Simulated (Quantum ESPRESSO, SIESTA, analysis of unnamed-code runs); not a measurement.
## Al_i (6-fold void) in AlAs (F-43m): levels and formation energies (SIESTA)

Question: at which Fermi levels does Al_i (6-fold void) in AlAs (F-43m) change its charge? Model: a cell of 54 host atoms with 1 Al put in.

Method: SIESTA numerical-orbital DFT, PBEsol, DZP basis, PseudoDojo 0.4.1 potentials converted to PSML; charged supercells in a uniform background, point-charge correction with alignment at far sites, in SIESTA 5.4.2.

## (1) Starting point

The cell holds 55 atoms: 28 Al and 27 As. Cell: a = 12.091 Å, b = 12.091 Å, c = 12.091 Å, α = 59.9°, β = 59.9°, γ = 59.9°. It derives from AlAs (space group F-43m). Nearest the centre at fractional (0.208, 0.208, 0.708): Al55 at 0.00 Å, As24 at 2.36 Å, As12 at 2.36 Å, Al11 at 2.36 Å, Al23 at 2.36 Å, Al29 at 2.36 Å, As6 at 2.36 Å, As28 at 3.70 Å.

Structure file:

```xyz
55
Lattice="0.0079 8.5500 8.5500 8.5500 0.0079 8.5500 8.5500 8.5500 0.0079" Properties=species:S:1:pos:R:3 pbc="T T T"
Al    0.0004    0.0004    0.0004
As    1.4252    1.4252    1.4252
Al    2.8504    2.8504    0.0030
As    4.2752    4.2752    1.4278
Al    5.7004    5.7004    0.0056
As    7.1252    7.1252    1.4305
Al    2.8504    0.0030    2.8504
As    4.2752    1.4278    4.2752
Al    5.7004    2.8530    2.8530
As    7.1252    4.2778    4.2778
Al    8.5503    5.7030    2.8556
As    9.9752    7.1278    4.2805
Al    5.7004    0.0056    5.7004
As    7.1252    1.4305    7.1252
Al    8.5503    2.8556    5.7030
As    9.9752    4.2805    7.1278
Al   11.4003    5.7056    5.7056
As   12.8252    7.1304    7.1304
Al    0.0030    2.8504    2.8504
As    1.4278    4.2752    4.2752
Al    2.8530    5.7004    2.8530
As    4.2778    7.1252    4.2778
Al    5.7030    8.5503    2.8556
As    7.1278    9.9752    4.2805
Al    2.8530    2.8530    5.7004
As    4.2778    4.2778    7.1252
Al    5.7030    5.7030    5.7030
As    7.1278    7.1278    7.1278
Al    8.5530    8.5530    5.7056
As    9.9778    9.9778    7.1304
Al    5.7030    2.8556    8.5503
As    7.1278    4.2805    9.9752
Al    8.5530    5.7056    8.5530
As    9.9778    7.1304    9.9778
Al   11.4029    8.5556    8.5556
As   12.8278    9.9804    9.9804
Al    0.0056    5.7004    5.7004
As    1.4305    7.1252    7.1252
Al    2.8556    8.5503    5.7030
As    4.2805    9.9752    7.1278
Al    5.7056   11.4003    5.7056
As    7.1304   12.8252    7.1304
Al    2.8556    5.7030    8.5503
As    4.2805    7.1278    9.9752
Al    5.7056    8.5530    8.5530
As    7.1304    9.9778    9.9778
Al    8.5556   11.4029    8.5556
As    9.9804   12.8278    9.9804
Al    5.7056    5.7056   11.4003
As    7.1304    7.1304   12.8252
Al    8.5556    8.5556   11.4029
As    9.9804    9.9804   12.8278
Al   11.4056   11.4056   11.4056
As   12.8304   12.8304   12.8304
Al    7.8391    7.8391    3.5680
```

Screening for the image-charge correction: ε∞ = 10.53, ε0 = 12.59, from a response run on this crystal (DFPT, PBEsol, Quantum ESPRESSO) at that run's own cell.

The cell's shortest repeat is 12.1 Å.

The primitive cell was relaxed at this level beforehand, to 46.23 Å³.

The defect-free supercell was relaxed beforehand, from displaced atoms: they ended at most 0.01 Å from the sites they started about, so the symmetric structure holds.

## (2) Band edges

Levels are counted from the valence top, which comes from the unit cell, dense mesh; the energy of the host comes from the defect-free supercell at the defects' own k-points, so that the host's part of the sampling error cancels.

Input file host.fdf:

```
SystemName                      AlAs
SystemLabel                     host
NumberOfSpecies                 2
NumberOfAtoms                   2
%block ChemicalSpeciesLabel
  1   13 Al
  2   33 As
%endblock ChemicalSpeciesLabel
LatticeConstant                 1.0 Ang
%block LatticeVectors
     0.002620000     2.849984000     2.849984000
     2.849984000     0.002620000     2.849984000
     2.849984000     2.849984000     0.002620000
%endblock LatticeVectors
AtomicCoordinatesFormat         Fractional
%block AtomicCoordinatesAndAtomicSpecies
     0.000068741     0.000068741     0.000068741  1
     0.249926875     0.249926875     0.249926875  2
%endblock AtomicCoordinatesAndAtomicSpecies
%block kgrid.MonkhorstPack
   10   0   0  0.00
    0  10   0  0.00
    0   0  10  0.00
%endblock kgrid.MonkhorstPack
XC.Functional                   GGA
XC.Authors                      PBEsol
PAO.BasisSize                   DZP
PAO.EnergyShift                 0.005 Ry
Mesh.Cutoff                     300 Ry
OccupationFunction              FD
ElectronicTemperature           0.01 eV
MaxSCFIterations                150
SCF.MustConverge                true
SCF.Mixer.Method                Pulay
SCF.Mixer.Weight                0.2
SCF.Mixer.History               10
SCF.DM.Tolerance                1.0e-4
SCF.H.Tolerance                 1.0e-3 eV
WriteForces                     true
Charge.Mulliken                 end
```

Run with:

```sh
> OMP_NUM_THREADS=1 siesta host.fdf > host.out
```

Log:

```text
Version         : 5.4.2

                           ***********************
                           *  WELCOME TO SIESTA  *
                           ***********************

[...]
reinit: Reading from file host.fdf

reinit: -----------------------------------------------------------------------
reinit: System Name: AlAs
reinit: -----------------------------------------------------------------------
reinit: System Label: host
reinit: -----------------------------------------------------------------------

initatom: Reading input for the pseudopotentials and atomic orbitals ----------
Species number:   1 Atomic number:   13 Label: Al
Species number:   2 Atomic number:   33 Label: As

[... pseudopotential checks and orbital generation ...]

prinput: Basis input

PAO.BasisType split

%block ChemicalSpeciesLabel
    1   13 Al                      # Species index, atomic number, species label
    2   33 As                      # Species index, atomic number, species label
%endblock ChemicalSpeciesLabel

%block PAO.Basis                 # Define Basis set
# WARNING: This information might be incomplete!
[...]
(Free)E + p*V (eV/cell)    -2945.8793
Target enthalpy (eV/cell)    -2945.8670
[...]
siesta: Final energy (eV):
siesta:  Band Struct. =    -477.781106
siesta:       Kinetic =    2094.732736
siesta:       Hartree =    1025.460157
siesta:         Exch. =    -629.533925
siesta:         Corr. =     -39.760155
siesta:   Exch.-corr. =    -669.294080
siesta:  Ion-electron =   -4159.135716
siesta:       Ion-ion =   -1237.630123
siesta:         Total =   -2945.867026
siesta:         Fermi =      -4.866409
[...]
siesta: Stress tensor (static) (eV/Ang**3):
siesta:     0.000267   -0.000277   -0.000277
siesta:    -0.000277    0.000267   -0.000277
siesta:    -0.000277   -0.000277    0.000267
[...]
siesta: Cell volume =         46.233628 Ang**3
[...]
siesta: Pressure (static):
siesta:                Solid            Molecule  Units
siesta:          -0.00000290         -0.00000292  Ry/Bohr**3
siesta:          -0.00026654         -0.00026794  eV/Ang**3
siesta:          -0.42704974         -0.42929517  kBar
[...]
mulliken: Qtot =       18.000

Mulliken Atomic Populations:
Atom #   charge [q] valence [e]  Species
     1    -0.460703    3.460703  Al
     2     0.460703   14.539297  As
 Total     0.000000

Job completed
```

Wall time 19 s (1 MPI rank of Arm Neoverse V1, shared host); peak memory 0.2 GiB.

The gap at this level is 1.52 eV.

Test of the sampling: at one point at (¼, ¼, ¼) the host's energy lies 98 meV an atom above its value on the primitive cell's dense mesh, too far, so all defect runs take a 2×2×2 mesh.

[end of part 1 of 3]

[Logs are printed without paths, hosts, clocks, repeated set-up lines and the standing remarks that a program may print on its own settings, such as how far it seeks lower states.]

[Hosts, paths, dates, database ids (printed as entryN), source tags and the programs' standing remarks are cut or masked in the printed files.]

[For some hosts the program warned that the k-mesh of the response run may be too coarse for force constants and the static dielectric constant; such warnings are not shown here.]

[Charge tables in the logs are Mulliken or Hirshfeld populations, whose sizes and signs can differ; where basis functions stand at a vacancy, SIESTA counts their charge against the missing atom's valence.]

[In relaxation paths of CP2K, step 0 can be the structure after the first move, since the trajectory file begins there, and the last row can be the final structure solved once more.]

[This study's Quantum ESPRESSO runs used version 7.5.]
